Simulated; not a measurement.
# Collinear magnetic orders of Li2MnN2

A self-consistent run ends on one state, which hangs on the start. Several orders of Li2MnN2 are therefore started and their energies compared.

Method: LDA with U = 4 eV on Mn d; plane-wave spin-polarised DFT, collinear, default PAW files, self-consistent single point.

## Step 1: The starting structure

Symmetry: P-3m1, No. 164, trigonal system. The conventional cell has a = 3.026 Å, b = 3.026 Å, c = 5.423 Å, α = 90.00°, β = 90.00°, γ = 120.00°. Li has 4 N at 1.94 to 2.42 Å and 3 Li at 2.36 Å nearest. Mn has 6 N at 2.05 Å nearest. Nearest to N lie 4 Li at 1.94 to 2.42 Å and 3 Mn at 2.05 Å. Farther neighbours and most contacts between anions are not listed.

## Step 2: Order 1, typed as ferro +

The first start has every moment pointing the same way.

The input, input.yaml:

```yaml
crystal:
  lattice:
    - [3.0263108743, 0.0, 0.0]
    - [-1.5131554371, 2.6208620969, 0.0]
    - [0.0, 0.0, 5.4232150044]
  atoms:
    - { symbol: Li, position: [0.66666667, 0.33333333, 0.353737] }
    - { symbol: Li, position: [0.33333333, 0.66666667, 0.646263] }
    - { symbol: Mn, position: [0.0, 0.0, 0.0], spin: 4.5 }
    - { symbol: "N", position: [0.66666667, 0.33333333, 0.800681] }
    - { symbol: "N", position: [0.33333333, 0.66666667, 0.199319] }
magnetization:
  spin_polarized: true
kpoints:
  mp_grid: { grid: [10, 10, 6] }
hamiltonian:
  xc: lda
  hubbard:
    sites: [{ species: Mn, l: d, u_eff: 4.0 }]
    projectors: ortho-atomic
scf:
  occupations: { method: fermi_dirac, width: 0.05 }
checkpoint:
  write: ground.run
  compress: false
  write_wavefunctions: false
  write_every: 100000
```

Started as:

```console
> dft run input.yaml --threads 4 --pin off --max-ram 8192MiB --backend cpu --events-out ev --progress --plain --runs-dir out
```

Numbers of over 12 decimals in the logs are rounded to 6 here.

Output:

```text
Engine: dft, aarch64-unknown-linux-gnu
Pseudopotentials: kind: paw
Pseudopotential: Li, paw, valence charge 3, recommended cutoff 420 eV (normal), Li.paw
Pseudopotential: Mn, paw, valence charge 15, recommended cutoff 420 eV (normal), Mn.paw
Pseudopotential: N, paw, valence charge 5, recommended cutoff 420 eV (normal), N.paw
Functional definition: SPW92
  exchange = slater_x
  correlation = pw_c
Crystal: 5 atoms, lattice volume = 43.014 Å³
Basis set: ecut = 420 eV, 835 PW (Γ)
Bands: 23, of which v1, the nominal top of the filled ones, is band 16 counted from 1 (15 counted from 0)
Symmetry: 12 space group operations
Space group: P-3m1 (ITA 164), of the structure as read, at distance tolerance 3.5e-5 Å
Magnetic group: BNS 164.85 (UNI 1315), of the structure as read, at distance tolerance 3.5e-5 Å
k-points: 72 of 600
Non-local potential: Li, projectors of the file, l = 0: 3, l = 1: 2, l = 2: 1
Non-local potential: Mn, projectors of the file, l = 0: 3, l = 1: 2, l = 2: 3, l = 3: 1
Non-local potential: N, projectors of the file, l = 0: 2, l = 1: 2, l = 2: 1
PAW form: soft (Blöchl's): semilocal exchange-correlation on the pseudo side does not see the compensation charge
PAW frozen core: Mn, regenerated for the run's functional, and the local potential with it (the file was generated under x = pbe(κ = 0.804, μ = 0.219515), c = pbe(β = 0.066725))
PAW frozen core: N, regenerated for the run's functional, and the local potential with it (the file was generated under x = pbe(κ = 0.804, μ = 0.219515), c = pbe(β = 0.066725))
PAW one-centre angular grid: Li, 110 points (default); XC on 64 Gauss nodes
PAW one-centre angular grid: Mn, 590 points (default); XC on 64 Gauss nodes
PAW one-centre angular grid: N, 110 points (default); XC on 64 Gauss nodes
Initial density: superposition of atomic densities (chi_scale 0.1, normalization cell, long waves kept (reshape's long-wave potential 0.09 eV rms))
Starting moments: Σ|m| = 4.5 μB on 1 of 5 sites
Initial wavefunctions: pseudopotential atomic-orbital guess
Functional: x = slater, c = lda
SCF iter   1: F=—  HF=-4991.584468 eV  |F-HF|=—  |Δ(HF+E_count)|=         —  Δρ=5.60e-2 (↑3.96e-2 ↓5.60e-2)  dr2=1.28e0  dr2_m=6.53e-1  M=3.001 μB ∫|m|=4.399 μB  β_m=0.30  ethr=3.10e-3  ⟨swp⟩=4.6  Hψ=12477  notcnv=0
preconditioner: auto → none  [insulator: Δε(μ)=0.279 eV  Ē_g=11.781 eV  σ=0.050 eV  W_gap=0.88  n_scr=10 (ndim 8)  ℏωp=24.7 eV  f_vac=0.000  D(μ)=0.03/eV (n_scr^D=0)  ε∞_Penn≈5.4]
SCF iter   2: F=—  HF=-4991.716261 eV  |F-HF|=—  |Δ(HF+E_count)|=   1.32e-1  Δρ=4.06e-2 (↑2.77e-2 ↓4.06e-2)  dr2=3.44e-1  dr2_m=3.45e-1  M=3.002 μB ∫|m|=4.301 μB  β_m=0.30  ethr=3.10e-3  ⟨swp⟩=2.1  Hψ=5526  notcnv=0  defer=219
SCF iter   3: F=—  HF=-4991.904696 eV  |F-HF|=—  |Δ(HF+E_count)|=   1.88e-1  Δρ=3.20e-2 (↑3.20e-2 ↓2.48e-2)  dr2=1.99e-1  dr2_m=2.77e-1  M=3.000 μB ∫|m|=4.190 μB  β_m=0.30  ethr=1.11e-3  ⟨swp⟩=2.1  Hψ=4646  notcnv=0  defer=219
SCF iter   4: F=—  HF=-4992.015326 eV  |F-HF|=—  |Δ(HF+E_count)|=   1.11e-1  Δρ=2.13e-2 (↑2.13e-2 ↓1.95e-2)  dr2=2.42e-2  dr2_m=1.53e-1  M=3.000 μB ∫|m|=4.125 μB  β_m=0.30  ethr=6.42e-4  ⟨swp⟩=2.1  Hψ=4922  notcnv=0  defer=240
SCF iter   5: F=—  HF=-4992.088268 eV  |F-HF|=—  |Δ(HF+E_count)|=   7.29e-2  Δρ=1.59e-2 (↑1.59e-2 ↓1.51e-2)  dr2=5.55e-4  dr2_m=9.41e-2  M=3.000 μB ∫|m|=4.072 μB  β_m=0.30  ethr=7.80e-5  ⟨swp⟩=2.9  Hψ=5400  notcnv=0  defer=239
SCF iter   6: F=—  HF=-4992.130115 eV  |F-HF|=—  |Δ(HF+E_count)|=   4.18e-2  Δρ=1.29e-2 (↑1.29e-2 ↓1.20e-2)  dr2=2.85e-4  dr2_m=6.11e-2  M=3.000 μB ∫|m|=4.023 μB  β_m=0.30  ethr=1.79e-6  ⟨swp⟩=2.0  Hψ=5738  notcnv=0  defer=239
SCF iter   7: F=—  HF=-4992.155305 eV  |F-HF|=—  |Δ(HF+E_count)|=   2.52e-2  Δρ=1.02e-2 (↑9.78e-3 ↓1.02e-2)  dr2=9.76e-5  dr2_m=3.92e-2  M=3.000 μB ∫|m|=3.982 μB  β_m=0.30  ethr=9.20e-7  ⟨swp⟩=2.1  Hψ=5619  notcnv=0  defer=239
SCF iter   8: F=—  HF=-4992.170884 eV  |F-HF|=—  |Δ(HF+E_count)|=   1.56e-2  Δρ=8.61e-3 (↑8.61e-3 ↓8.13e-3)  dr2=6.62e-5  dr2_m=2.76e-2  M=3.000 μB ∫|m|=3.945 μB  β_m=0.30  ethr=3.15e-7  ⟨swp⟩=2.0  Hψ=5623  notcnv=0  defer=239
SCF iter   9: F=—  HF=-4992.180942 eV  |F-HF|=—  |Δ(HF+E_count)|=   1.01e-2  Δρ=7.34e-3 (↑7.34e-3 ↓6.68e-3)  dr2=1.29e-4  dr2_m=1.94e-2  M=3.000 μB ∫|m|=3.913 μB  β_m=0.30  ethr=2.14e-7  ⟨swp⟩=2.0  Hψ=5448  notcnv=0  defer=239
Mixer restart at iter 9: flushing history
spin-set hold released at iteration 9 (site moments contracting): the magnetisation degrees of freedom join the quasi-Newton model from the next iteration; the mixer history was flushed
SCF iter  10: F=—  HF=-4992.187554 eV  |F-HF|=—  |Δ(HF+E_count)|=   6.61e-3  Δρ=5.87e-3 (↑5.79e-3 ↓5.87e-3)  dr2=8.31e-5  dr2_m=1.34e-2  M=3.000 μB ∫|m|=3.886 μB  β_m=0.50  ethr=2.14e-7  ⟨swp⟩=2.4  Hψ=5838  notcnv=0  defer=239
SCF iter  11: F=—  HF=-4992.205534 eV  |F-HF|=—  |Δ(HF+E_count)|=   1.80e-2  Δρ=7.45e-3 (↑7.45e-3 ↓1.38e-3)  dr2=3.57e-2  dr2_m=3.82e-3  M=3.000 μB ∫|m|=3.784 μB  β_m=0.42  ethr=2.14e-7  ⟨swp⟩=2.9  Hψ=6918  notcnv=0  defer=239
SCF iter  12: F=—  HF=-4992.202240 eV  |F-HF|=—  |Δ(HF+E_count)|=   3.29e-3  Δρ=1.68e-3 (↑1.18e-3 ↓1.68e-3)  dr2=2.96e-4  dr2_m=7.74e-4  M=3.000 μB ∫|m|=3.741 μB  β_m=0.71  ethr=2.14e-7  ⟨swp⟩=3.1  Hψ=7455  notcnv=0  defer=243
SCF iter  13: F=—  HF=-4992.202770 eV  |F-HF|=—  |Δ(HF+E_count)|=   5.30e-4  Δρ=5.16e-4 (↑5.16e-4 ↓5.11e-4)  dr2=6.31e-7  dr2_m=1.04e-4  M=3.000 μB ∫|m|=3.722 μB  β_m=0.86  ethr=2.14e-7  ⟨swp⟩=2.0  Hψ=4924  notcnv=0  defer=243
SCF iter  14: F=—  HF=-4992.202851 eV  |F-HF|=—  |Δ(HF+E_count)|=   8.12e-5  Δρ=7.83e-5 (↑4.48e-5 ↓7.83e-5)  dr2=1.45e-6  dr2_m=1.36e-6  M=3.000 μB ∫|m|=3.712 μB  β_m=0.93  ethr=2.03e-9  ⟨swp⟩=3.0  Hψ=6406  notcnv=0  defer=243
SCF iter  15: F=—  HF=-4992.202854 eV  |F-HF|=—  |Δ(HF+E_count)|=   2.56e-6  Δρ=4.35e-5 (↑4.35e-5 ↓2.74e-5)  dr2=5.42e-6  dr2_m=4.55e-8  M=3.000 μB ∫|m|=3.710 μB  β_m=0.67  ethr=2.03e-9  ⟨swp⟩=2.3  Hψ=5224  notcnv=0  defer=243
SCF iter  16: F=-4992.202852 eV  HF=-4992.202852 eV  |F-HF|=8.67e-9  |Δ(HF+E_count)|=   1.55e-6  Δρ=5.95e-6 (↑4.92e-6 ↓5.95e-6)  dr2=1.46e-8  dr2_m=6.95e-9  M=3.000 μB ∫|m|=3.710 μB  ethr=3.23e-10  ⟨swp⟩=1.4  Hψ=8495  notcnv=0
SCF 1 converged in 16 iterations: F = -4992.202852 eV  dr2 = 1.46e-8
  greatest PAW one-centre occupation: 1.001 electrons in one spin orbital (limit 2), on the Mn atom at site 2 (counted from 0), in its partial waves of l = 1
SCF converged after 16 iterations
Magnetization: 3.0000 μB (17.0000 up, 14.0000 down)
Absolute magnetization: 3.7105 μB (∫|ρ↑−ρ↓|, with the PAW one-centre terms)
Spin contamination: 0.2085 ħ² per cell (⟨S²⟩ above its minimum at these occupations)
Per-site moments (μB) at R_I (Å): [(-0.00764733, 0.799246), (-0.00764733, 0.799246), (2.962250, 0.847515), (-0.141963, 0.799246), (-0.141963, 0.799246)]
Free energy (F): -4992.202852 eV
Harris-Foulkes:  -4992.202852 eV  (|F-HF|=8.67e-9)
Internal energy: -4992.202840 eV  (E = F + TS)
E sigma→0 (E₀):  -4992.202846 eV
Entropy (-TS):   -0.000013 eV (-0.003 meV/atom)
Fermi energy:    9.507625 eV
--- Per-component energies (eV) ---
  E_band       = -442.651878
  E_kinetic    = 606.428679
  E_local      = -3331.533050  (includes V_loc(G=0)·N_el)
  E_nonlocal   = 271.992750
  E_hartree    = 1348.761041
  E_xc         = -254.225268
  E_vxc        = -326.506478  (∫ρ·V_xc dr)
  E_hubbard    = 2.421011  (on-site DFT+U / exact-exchange correction)
  E_vhub       = -5.891660  (the Hubbard potential's part of the band-sum identity)
  E_paw        = -1511.901181  (= ΣΔE_a)
  E_vpaw       = -354.669704  (= ΣTr[D̂ρ^β])
  E_aug_tail   = 0.000157  (compensation charges beyond the density's cutoff)
  E_ewald      = -2124.691020
  E_core_change = 0.544041  (= ΣΔE_core)
  E_smearing   = -0.000013  (= −TS)
  E_closure    = -0.000000  (closes the sum)
  Σ components = -4992.202852   (vs F -4992.202852, Δ=0.00e0)
Occupation matrices written to <dir>
```

The job ended after 3.7 s (4 threads of Arm Neoverse V1, shared host; peak memory 0.43 GiB).

Reading the cycles: dr2 is the Hartree energy of the density residual (eV), the measure of convergence; HF is the Harris–Foulkes estimate of the energy, which meets the free energy F at convergence.

Site moment by atom:

```
atom  site moment (μB)
 Li1             -0.01
 Li2             -0.01
 Mn3              2.96
  N4             -0.14
  N5             -0.14
```

The run ends ferromagnetic, with moments up to 2.96 μB.

## Step 3: Start 2: antiferro q=(0,1/2,1/2) +−

Wavevectors q are in fractions of the reciprocal vectors of the first cell as typed.

Opposed moments come next.

The shells start from the occupation matrices of the lowest run so far, in the hope that the orders share one orbital state.

The cell is doubled to 10 atoms to hold this order.

The input, input.yaml:

```yaml
crystal:
  lattice:
    - [3.0263108743, 0.0, 0.0]
    - [-3.0263108742, 5.2417241938, 0.0]
    - [-1.5131554371, 2.6208620969, 5.4232150044]
  atoms:
    - { symbol: Li, position: [0.66666667, 0.989798165, 0.353737] }
    - { symbol: Li, position: [0.66666667, 0.489798165, 0.353737] }
    - { symbol: Li, position: [0.33333333, 0.010201835, 0.646263] }
    - { symbol: Li, position: [0.33333333, 0.510201835, 0.646263] }
    - { symbol: Mn, position: [0.0, 0.0, 0.0], spin: 4.5 }
    - { symbol: Mn, position: [0.0, 0.5, 0.0], spin: -4.5 }
    - { symbol: "N", position: [0.66666667, 0.766326165, 0.800681] }
    - { symbol: "N", position: [0.66666667, 0.266326165, 0.800681] }
    - { symbol: "N", position: [0.33333333, 0.233673835, 0.199319] }
    - { symbol: "N", position: [0.33333333, 0.733673835, 0.199319] }
magnetization:
  spin_polarized: true
kpoints:
  mp_grid: { grid: [10, 10, 10] }
hamiltonian:
  xc: lda
  hubbard:
    occupation_matrices:
      a2_more:
        matrix:
          - [0.991, 0.0, 0.0, 0.0, 0.0]
          - [0.0, 0.7889, 0.0, 0.0, -0.1497]
          - [0.0, 0.0, 0.7889, -0.1497, 0.0]
          - [0.0, 0.0, -0.1497, 0.8825, 0.0]
          - [0.0, -0.1497, 0.0, 0.0, 0.8825]
      a2_less:
        matrix:
          - [0.1015, 0.0, 0.0, 0.0, 0.0]
          - [0.0, 0.2715, 0.0, 0.0, 0.1107]
          - [0.0, 0.0, 0.2715, 0.1107, 0.0]
          - [0.0, 0.0, 0.1107, 0.1942, 0.0]
          - [0.0, 0.1107, 0.0, 0.0, 0.1942]
    sites:
      - { site: 4, l: d, u_eff: 4.0, starting_ns: [{ spin: up, occupation_matrix: a2_more }, { spin: down, occupation_matrix: a2_less }] }
      - { site: 5, l: d, u_eff: 4.0, starting_ns: [{ spin: up, occupation_matrix: a2_less }, { spin: down, occupation_matrix: a2_more }] }
    projectors: ortho-atomic
scf:
  occupations: { method: fermi_dirac, width: 0.05 }
  lower_state_search: "off"
checkpoint:
  write: ground.run
  compress: false
  write_wavefunctions: false
  write_every: 100000
```

Output:

```text
[...]
Crystal: 10 atoms, lattice volume = 86.029 Å³
Basis set: ecut = 420 eV, 1679 PW (Γ)
Bands: 46, of which v1, the nominal top of the filled ones, is band 31 counted from 1 (30 counted from 0)
Symmetry: 4 space group operations
[...]
k-points: 282 of 1000
[...]
Starting moments: Σ|m| = 9 μB on 2 of 10 sites
Starting magnetic order: antiferromagnet; a translation exchanges its spin sublattices: spin-degenerate at every k-point
[...]
the translation (0, 0.5, 0) carries every atom to within crystal.symmetry.tolerance of an atom of its element with the starting moment reversed, but both spin channels are solved: the dense FFT box has an odd point count along it
SCF iter   1: F=—  HF=-9983.887287 eV  |F-HF|=—  |Δ(HF+E_count)|=         —  Δρ=5.58e-2 (↑5.58e-2 ↓5.58e-2)  dr2=2.74e0  dr2_m=1.91e0  M=0.000 μB ∫|m|=7.685 μB  β_m=0.30  ethr=3.10e-3  ⟨swp⟩=5.1  Hψ=90180  notcnv=0  defer=796
[...]
spin=Collinear: Resta preconditioning applied to the charge; magnetization (m = ρ↑ − ρ↓) channel mixes plain (no charge-response kernel on spin).
SCF iter   2: F=—  HF=-9983.960765 eV  |F-HF|=—  |Δ(HF+E_count)|=   7.35e-2  Δρ=4.09e-2 (↑4.09e-2 ↓4.09e-2)  dr2=1.02e0  dr2_m=1.06e0  M=-0.000 μB ∫|m|=7.610 μB  β_m=0.30  ethr=3.10e-3  ⟨swp⟩=2.0  Hψ=35514  notcnv=0  defer=3154
[...]
SCF iter  16: F=-9984.258014 eV  HF=-9984.258014 eV  |F-HF|=2.78e-9  |Δ(HF+E_count)|=   1.95e-8  Δρ=1.70e-6 (↑1.26e-6 ↓1.70e-6)  dr2=3.71e-9  dr2_m=8.86e-10  M=-0.000 μB ∫|m|=7.156 μB  ethr=7.01e-11  ⟨swp⟩=1.0  Hψ=66143  notcnv=0
SCF 1 converged in 16 iterations: F = -9984.258014 eV  dr2 = 3.71e-9
[...]
SCF converged after 16 iterations
an eigenvalue changed by more than its tolerance at an iteration that met the thresholds in force, so the SCF went on 1 time: the last check found none over its tolerance
Magnetization: -0.0000 μB (31.0000 up, 31.0000 down)
Absolute magnetization: 7.1677 μB (∫|ρ↑−ρ↓|, with the PAW one-centre terms)
[...]
Per-site moments (μB) at R_I (Å): [(0.00850279, 0.799246), (-0.00850278, 0.799246), (0.00850279, 0.799246), (-0.00850278, 0.799246), (2.862261, 0.847515), (-2.862263, 0.847515), (0.045805, 0.799246), (-0.045805, 0.799246), (0.045805, 0.799246), (-0.045805, 0.799246)]
Free energy (F): -9984.258014 eV
[...]
Internal energy: -9984.258011 eV  (E = F + TS)
E sigma→0 (E₀):  -9984.258012 eV
Entropy (-TS):   -0.000003 eV (-0.000 meV/atom)
Fermi energy:    9.505726 eV
[...]
--- Specified on-site occupations, and those of the state reported ---
  electrons in the specified blocks: 10.7334 specified, 10.7553 found
  site 4 (l=d) ↑: largest change of an orbital's occupation 0.0366; electrons 4.3338 specified, 4.2891 found; spectral distance 0.0372
  site 5 (l=d) ↓: largest change of an orbital's occupation 0.0366; electrons 4.3338 specified, 4.2891 found; spectral distance 0.0372
[...]
Occupation matrices written to <dir>
```

Elapsed: 54 s, on 4 threads; peak memory 1.9 GiB; 3.6 min of CPU time.

Site moment by atom:

```
atom  site moment (μB)
 Li1              0.01
 Li2             -0.01
 Li3              0.01
 Li4             -0.01
 Mn5              2.86
 Mn6             -2.86
  N7              0.05
  N8             -0.05
  N9              0.05
 N10             -0.05
```

The run ends antiferromagnetic, with moments up to 2.86 μB, 14.8 meV an atom above the first run in free energy.

## Step 4: Run 3 (antiferro q=(0,1/2,0) +−)

The density is converged from the given moments; the state reached depends on that start.

The shells start from the occupation matrices of the lowest run so far, in the hope that the orders share one orbital state.

The cell is doubled to 10 atoms to hold this order.

This run holds the same structure in another cell (c 6.210 → 5.423 Å, α 60.8 → 90.0°, β 104.1 → 90.0°).

input.yaml, the sections that differ from step 3:

```yaml
crystal:
  lattice:
    - [3.0263108743, 0.0, 0.0]
    - [-3.0263108742, 5.2417241938, 0.0]
    - [0.0, 0.0, 5.4232150044]
  atoms:
    - { symbol: Li, position: [0.66666667, 0.166666665, 0.353737] }
    - { symbol: Li, position: [0.66666667, 0.666666665, 0.353737] }
    - { symbol: Li, position: [0.33333333, 0.333333335, 0.646263] }
    - { symbol: Li, position: [0.33333333, 0.833333335, 0.646263] }
    - { symbol: Mn, position: [0.0, 0.0, 0.0], spin: 4.5 }
    - { symbol: Mn, position: [0.0, 0.5, 0.0], spin: -4.5 }
    - { symbol: "N", position: [0.66666667, 0.166666665, 0.800681] }
    - { symbol: "N", position: [0.66666667, 0.666666665, 0.800681] }
    - { symbol: "N", position: [0.33333333, 0.333333335, 0.199319] }
    - { symbol: "N", position: [0.33333333, 0.833333335, 0.199319] }
kpoints:
  mp_grid: { grid: [10, 5, 6] }
# magnetization, hamiltonian, scf, checkpoint: as in step 3
```

Output:

```text
[...]
Crystal: 10 atoms, lattice volume = 86.029 Å³
Basis set: ecut = 420 eV, 1677 PW (Γ)
Bands: 46, of which v1, the nominal top of the filled ones, is band 31 counted from 1 (30 counted from 0)
Symmetry: 4 space group operations
[...]
k-points: 96 of 300
[...]
Starting moments: Σ|m| = 9 μB on 2 of 10 sites
[...]
Free energy (F): -9984.257394 eV
[...]
Internal energy: -9984.257391 eV  (E = F + TS)
E sigma→0 (E₀):  -9984.257393 eV
Entropy (-TS):   -0.000003 eV (-0.000 meV/atom)
Fermi energy:    9.513129 eV
[...]
--- Specified on-site occupations, and those of the state reported ---
  electrons in the specified blocks: 10.7334 specified, 10.7552 found
[...]
Occupation matrices written to <dir>
[key lines of the parts left out:]
SCF converged after 17 iterations
Magnetization: -0.0000 μB (31.0000 up, 31.0000 down)
```

Wall time 23 s (4 threads); peak memory 0.92 GiB; 90 s of CPU time.

Site moment by atom:

```
atom  site moment (μB)
 Li1              0.01
 Li2             -0.01
 Li3             -0.01
 Li4              0.01
 Mn5              2.86
 Mn6             -2.86
  N7             -0.04
  N8              0.04
  N9              0.04
 N10             -0.04
```

The run ends antiferromagnetic, with moments up to 2.86 μB, 14.8 meV an atom above the first run in free energy.

(Part 1 of 2 ends here.)

[Logs and program files are shortened in this print: banners, set-up blocks, solver, clock and traceback lines can be left out without a mark of their own.]

[Logs are printed without paths, hosts, clocks, repeated set-up lines and the standing remarks that a program may print on its own settings, such as how far it seeks lower states.]

[Hosts, paths, dates, database ids (printed as entryN), source tags and the programs' standing remarks are cut or masked in the printed files.]

[Where a cell is said to come from a database of computed structures, the database is the Materials Project.]
